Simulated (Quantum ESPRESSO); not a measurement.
**Moments of LiMnF4 from a parallel start**

Aim: the moments that LiMnF4 holds when they start parallel.

Method: PBE; plane waves with GBRV 1.5 PBE potentials, no spin-orbit coupling, in Quantum ESPRESSO 7.5.

## (1) The starting structure

The structure is orthorhombic, space group Cmmm (No. 65). Conventional cell: a = 6.231 Å, b = 6.507 Å, c = 3.107 Å, α = 90.00°, β = 90.00°, γ = 90.00°. Nearest to Li lie 6 F at 1.98 to 2.03 Å. Nearest to Mn lie 6 F at 1.81 to 2.01 Å. Nearest to F lie 1 Li at 1.98 Å and 2 Mn at 2.01 Å. Nearest to F lie 1 Mn at 1.81 Å and 2 Li at 2.03 Å. Farther neighbours and most contacts between anions are not listed.

Structure file:

```cif
data_structure
_symmetry_space_group_name_H-M 'P 1'
_symmetry_Int_Tables_number 1
_cell_length_a 4.5049
_cell_length_b 4.5049
_cell_length_c 3.1068
_cell_angle_alpha 90.000
_cell_angle_beta 90.000
_cell_angle_gamma 92.482
_cell_volume 62.99
loop_
_atom_site_label
_atom_site_type_symbol
_atom_site_fract_x
_atom_site_fract_y
_atom_site_fract_z
_atom_site_occupancy
Li1 Li 0.00000 0.00000 0.00000 1
Mn2 Mn 0.50000 0.50000 0.50000 1
F3 F 0.69640 0.30360 0.00000 1
F4 F 0.30360 0.69640 0.00000 1
F5 F 0.20889 0.20889 0.50000 1
F6 F 0.79111 0.79111 0.50000 1
```

The cell comes from Materials Project 2023-11-01, a database of computed structures, and need not be the stable phase.

## (2) Start 1: ferro +

The signs are those of the starting moments on the seeded atoms, the atoms that are given a moment.

ASE passes magmoms on as starting_magnetization. pw.x reads values of 1 or more as Bohr magnetons; where all are smaller, it reads them as fractions of the valence charge.

The input, pw.py:

```python
from ase import Atoms
from ase.calculators.espresso import Espresso, EspressoProfile

atoms = Atoms(['Li', 'Mn', 'F', 'F', 'F', 'F'],
    cell=[[3.11572678, -3.25370924, 0.0],
         [3.11572678, 3.25370924, 0.0],
         [0.0, 0.0, 3.10680929]],
    scaled_positions=[[0.0, 0.0, 0.0],
         [0.5, 0.5, 0.5],
         [0.69640434, 0.30359566, 0.0],
         [0.30359566, 0.69640434, 0.0],
         [0.20888689, 0.20888689, 0.5],
         [0.79111311, 0.79111311, 0.5]],
    pbc=True,
    magmoms=[0.0, 4.5, 0.0, 0.0, 0.0, 0.0])
input_data = {
    'control': {'calculation': 'scf', 'prefix': 'pwscf', 'outdir': './tmp', 'disk_io': 'nowf'},
    'system': {'ecutwfc': 40.0, 'ecutrho': 280.0, 'nbnd': 35, 'occupations': 'smearing', 'smearing': 'fd', 'degauss': 0.00734986, 'nspin': 2},
    'electrons': {'conv_thr': 1.2e-08, 'electron_maxstep': 150, 'mixing_beta': 0.3},
}
atoms.calc = Espresso(
    profile=EspressoProfile(command='mpirun -n 2 pw.x -nk 2', pseudo_dir='pseudo'),
    pseudopotentials={'F': 'f_pbe_v1.4.uspp.F.UPF', 'Mn': 'mn_pbe_v1.5.uspp.F.UPF', 'Li': 'li_pbe_v1.4.uspp.F.UPF'},
    input_data=input_data,
    kpts=(8, 8, 8),
    koffset=(0, 0, 0))
energy = atoms.get_potential_energy(force_consistent=True)
print(f'free energy: {energy:.6f} eV')
print('site moments (muB):', atoms.get_magnetic_moments().round(3))
```

The input, espresso.pwi:

```
&CONTROL
   calculation      = 'scf'
   outdir           = './tmp'
   prefix           = 'pwscf'
   disk_io          = 'nowf'
   pseudo_dir       = 'pseudo'
/
&SYSTEM
   nbnd             = 35
   ecutwfc          = 40.0
   ecutrho          = 280.0
   occupations      = 'smearing'
   degauss          = 0.00734986
   smearing         = 'fd'
   nspin            = 2
   starting_magnetization(1) = 0.0
   starting_magnetization(2) = 4.5
   starting_magnetization(3) = 0.0
   ntyp             = 3
   nat              = 6
   ibrav            = 0
/
&ELECTRONS
   electron_maxstep = 150
   conv_thr         = 1.2e-08
   mixing_beta      = 0.3
/
&IONS
/
&CELL
/
&FCP
/
&RISM
/
ATOMIC_SPECIES
Li  6.94 li_pbe_v1.4.uspp.F.UPF
Mn  54.938044 mn_pbe_v1.5.uspp.F.UPF
F  18.998403163 f_pbe_v1.4.uspp.F.UPF

K_POINTS automatic
8 8 8  0 0 0

CELL_PARAMETERS angstrom
3.11572678000000 -3.25370924000000 0.00000000000000
3.11572678000000 3.25370924000000 0.00000000000000
0.00000000000000 0.00000000000000 3.10680929000000

ATOMIC_POSITIONS angstrom
Li  0.0000000000 0.0000000000 0.0000000000  
Mn  3.1157267800 0.0000000000 1.5534046450  
F  3.1157267800 -1.2780852317 0.0000000000  
F  3.1157267800 1.2780852317 0.0000000000  
F  1.3016689543 0.0000000000 1.5534046450  
F  4.9297846057 -0.0000000000 1.5534046450
```

Command:

```console
$ OMP_NUM_THREADS=1 python3 pw.py > pw.log
```

The program printed:

```text
free energy: -5723.465804 eV
site moments (muB): [2.000e-03 3.153e+00 7.500e-02 7.500e-02 3.000e-02 3.000e-02]

--- espresso.pwo ---
Program PWSCF v.7.5 starts

Warning: card &CELL ignored
Warning: card &FCP ignored
Warning: card &RISM ignored

     Message from routine setup:
     using ibrav=0 with symmetry is DISCOURAGED, use correct ibrav instead

     K-points division:     npool     =       2
     Subspace diagonalization in iterative solution of the eigenvalue problem:

     G-vector sticks info
     --------------------
     sticks:   dense  smooth     PW     G-vecs:    dense   smooth      PW
     Sum        1611     919    285                33701    14577    2573

     Using Slab Decomposition

     bravais-lattice index     =            0
     lattice parameter (alat)  =       8.5131  a.u.
     unit-cell volume          =     425.0884 (a.u.)^3
     number of atoms/cell      =            6
     number of atomic types    =            3
     number of electrons       =        46.00
     number of Kohn-Sham states=           35
     kinetic-energy cutoff     =      40.0000  Ry
     charge density cutoff     =     280.0000  Ry
     scf convergence threshold =      1.2E-08
     mixing beta               =       0.3000
     number of iterations used =            8  plain     mixing
     Exchange-correlation=  SLA  PW   PBX  PBC
                           (   1   4   3   4   0   0   0)

     celldm(1)=   8.513080  celldm(2)=   0.000000  celldm(3)=   0.000000
     celldm(4)=   0.000000  celldm(5)=   0.000000  celldm(6)=   0.000000

     crystal axes: (cart. coord. in units of alat)
               a(1) = (   0.691626  -0.722256   0.000000 )
               a(2) = (   0.691626   0.722256   0.000000 )
               a(3) = (   0.000000   0.000000   0.689647 )

     reciprocal axes: (cart. coord. in units 2 pi/alat)
               b(1) = (  0.722934 -0.692276  0.000000 )
               b(2) = (  0.722934  0.692276 -0.000000 )
               b(3) = ( -0.000000  0.000000  1.450018 )

     PseudoPot. # 1 for Li read from file:
     li_pbe_v1.4.uspp.F.UPF
     Pseudo is Ultrasoft, Zval =  3.0
     Generated by new atomic code, or converted to UPF format
     Using radial grid of  751 points,  5 beta functions with:
                l(1) =   0
                l(2) =   0
                l(3) =   0
                l(4) =   1
                l(5) =   1
     Q(r) pseudized with 10 coefficients,  rinner =    1.150   1.150   1.150

     PseudoPot. # 2 for Mn read from file:
     mn_pbe_v1.5.uspp.F.UPF
     Pseudo is Ultrasoft + core correction, Zval = 15.0
     Generated by new atomic code, or converted to UPF format
     Using radial grid of  859 points,  6 beta functions with:
                l(1) =   0
                l(2) =   0
                l(3) =   1
                l(4) =   1
                l(5) =   2
                l(6) =   2
     Q(r) pseudized with  8 coefficients,  rinner =    0.950   0.950   0.950
                                                       0.950   0.950

     PseudoPot. # 3 for F  read from file:
     f_pbe_v1.4.uspp.F.UPF
     Pseudo is Ultrasoft, Zval =  7.0
     Generated by new atomic code, or converted to UPF format
     Using radial grid of  799 points,  4 beta functions with:
                l(1) =   0
                l(2) =   0
                l(3) =   1
                l(4) =   1
     Q(r) pseudized with  8 coefficients,  rinner =    0.950   0.950   0.950

     atomic species   valence    mass     pseudopotential
     Li                3.00     6.94000     Li( 1.00)
     Mn               15.00    54.93804     Mn( 1.00)
     F                 7.00    18.99840     F ( 1.00)

     Starting magnetic structure
     atomic species   magnetization
     Li              0.000
     Mn              0.300
     F               0.000

      8 Sym. Ops., with inversion, found

   Cartesian axes

     site n.     atom                  positions (alat units)
         1        Li     tau(   1) = (   0.0000000   0.0000000   0.0000000  )
         2        Mn     tau(   2) = (   0.6916263   0.0000000   0.3448234  )
         3        F      tau(   3) = (   0.6916263  -0.2837082   0.0000000  )
         4        F      tau(   4) = (   0.6916263   0.2837082   0.0000000  )
         5        F      tau(   5) = (   0.2889433   0.0000000   0.3448234  )
         6        F      tau(   6) = (   1.0943093  -0.0000000   0.3448234  )

     number of k points=   105  Fermi-Dirac smearing, width (Ry)=  0.0073

     Number of k-points >= 100: set verbosity='high' to print them.

     Dense  grid:    33701 G-vectors     FFT dimensions: (  45,  45,  32)

     Smooth grid:    14577 G-vectors     FFT dimensions: (  36,  36,  24)

     Check: negative core charge=   -0.000029
     Generating pointlists ...
     new r_m :   0.1809 (alat units)  1.5400 (a.u.) for type    1
     new r_m :   0.1661 (alat units)  1.4141 (a.u.) for type    2
     new r_m :   0.1661 (alat units)  1.4141 (a.u.) for type    3

     Initial potential from superposition of free atoms

     starting charge      45.0492, renormalised to      46.0000
     Starting wfcs are   34 randomized atomic wfcs +    1 random wfcs

     Self-consistent Calculation

     iteration #  1     ecut=    40.00 Ry     beta= 0.30
     Davidson diagonalization with overlap
     ethr =  1.00E-02,  avg # of iterations =  5.5

     total energy              =    -420.42450307 Ry
     estimated scf accuracy    <       1.23309172 Ry

     total magnetization       =     4.00 Bohr mag/cell
     absolute magnetization    =     4.04 Bohr mag/cell

     iteration #  2     ecut=    40.00 Ry     beta= 0.30
     Davidson diagonalization with overlap
     ethr =  2.68E-03,  avg # of iterations =  2.0

     total energy              =    -420.65425462 Ry
     estimated scf accuracy    <       0.05882632 Ry

     total magnetization       =     4.00 Bohr mag/cell
     absolute magnetization    =     4.11 Bohr mag/cell

     iteration #  3     ecut=    40.00 Ry     beta= 0.30
     Davidson diagonalization with overlap
     ethr =  1.28E-04,  avg # of iterations =  3.1

     total energy              =    -420.66374874 Ry
     estimated scf accuracy    <       0.02207143 Ry

     total magnetization       =     4.00 Bohr mag/cell
     absolute magnetization    =     4.10 Bohr mag/cell

     [... further iterations left out ...]

     iteration #  8     ecut=    40.00 Ry     beta= 0.30
     Davidson diagonalization with overlap
     ethr =  3.62E-08,  avg # of iterations =  2.0

     total energy              =    -420.66701164 Ry
     estimated scf accuracy    <       0.00000525 Ry

     total magnetization       =     4.00 Bohr mag/cell
     absolute magnetization    =     4.09 Bohr mag/cell

     iteration #  9     ecut=    40.00 Ry     beta= 0.30
     Davidson diagonalization with overlap
     ethr =  1.14E-08,  avg # of iterations =  1.7

     total energy              =    -420.66701339 Ry
     estimated scf accuracy    <       0.00000064 Ry

     total magnetization       =     4.00 Bohr mag/cell
     absolute magnetization    =     4.09 Bohr mag/cell

     iteration # 10     ecut=    40.00 Ry     beta= 0.30
     Davidson diagonalization with overlap
     ethr =  1.39E-09,  avg # of iterations =  2.6

     total energy              =    -420.66701388 Ry
     estimated scf accuracy    <       0.00000081 Ry

     total magnetization       =     4.00 Bohr mag/cell
     absolute magnetization    =     4.09 Bohr mag/cell

     iteration # 11     ecut=    40.00 Ry     beta= 0.30
     Davidson diagonalization with overlap
     ethr =  1.39E-09,  avg # of iterations =  1.5

     Magnetic moment per site  (integrated on atomic sphere of radius R)
     atom   1 (R=0.181)  charge=  2.1114  magn=  0.0020
     atom   2 (R=0.166)  charge= 11.4879  magn=  3.1528
     atom   3 (R=0.166)  charge=  6.1297  magn=  0.0754
     atom   4 (R=0.166)  charge=  6.1297  magn=  0.0754
     atom   5 (R=0.166)  charge=  6.1347  magn=  0.0297
     atom   6 (R=0.166)  charge=  6.1347  magn=  0.0297

     End of self-consistent calculation

     Number of k-points >= 100: set verbosity='high' to print the bands.

     the Fermi energy is     5.5714 ev

!    total energy              =    -420.66701435 Ry
     estimated scf accuracy    <          7.3E-09 Ry
     smearing contrib. (-TS)   =      -0.00149809 Ry
     internal energy E=F+TS    =    -420.66551626 Ry

     The total energy is F=E-TS. E is the sum of the following terms:
     one-electron contribution =    -255.38665312 Ry
     hartree contribution      =     147.56242704 Ry
     xc contribution           =     -67.63977938 Ry
     ewald contribution        =    -245.20151079 Ry

     total magnetization       =     4.00 Bohr mag/cell
     absolute magnetization    =     4.09 Bohr mag/cell

     convergence has been achieved in  11 iterations

=------------------------------------------------------------------------------=
   JOB DONE.
=------------------------------------------------------------------------------=
```

Wall time 91 s (2 MPI ranks of Arm Neoverse V2, shared host); peak memory 0.46 GiB.

Spin moment in the atom's sphere by atom:

| atom | spin moment in the atom's sphere (μB) |
| --- | --- |
| Li1 | 0.00 |
| Mn2 | 3.15 |
| F3 | 0.08 |
| F4 | 0.08 |
| F5 | 0.03 |
| F6 | 0.03 |

Numbers from this step:

```yaml
smearing_term_ts: 0.02038 eV
magnetization: 4 μB
absolute_magnetization: 4.093 μB
final_state: ferromagnetic
```

(Continued in part 2 of 2.)

[Logs and program files are shortened in this print: banners, set-up blocks, solver, clock and traceback lines can be left out without a mark of their own.]

[Logs are printed without paths, hosts, clocks, repeated set-up lines and the standing remarks that a program may print on its own settings, such as how far it seeks lower states.]

[Hosts, paths, dates, database ids (printed as entryN), source tags and the programs' standing remarks are cut or masked in the printed files.]

[Where a cell is said to come from a database of computed structures, the database is the Materials Project.]
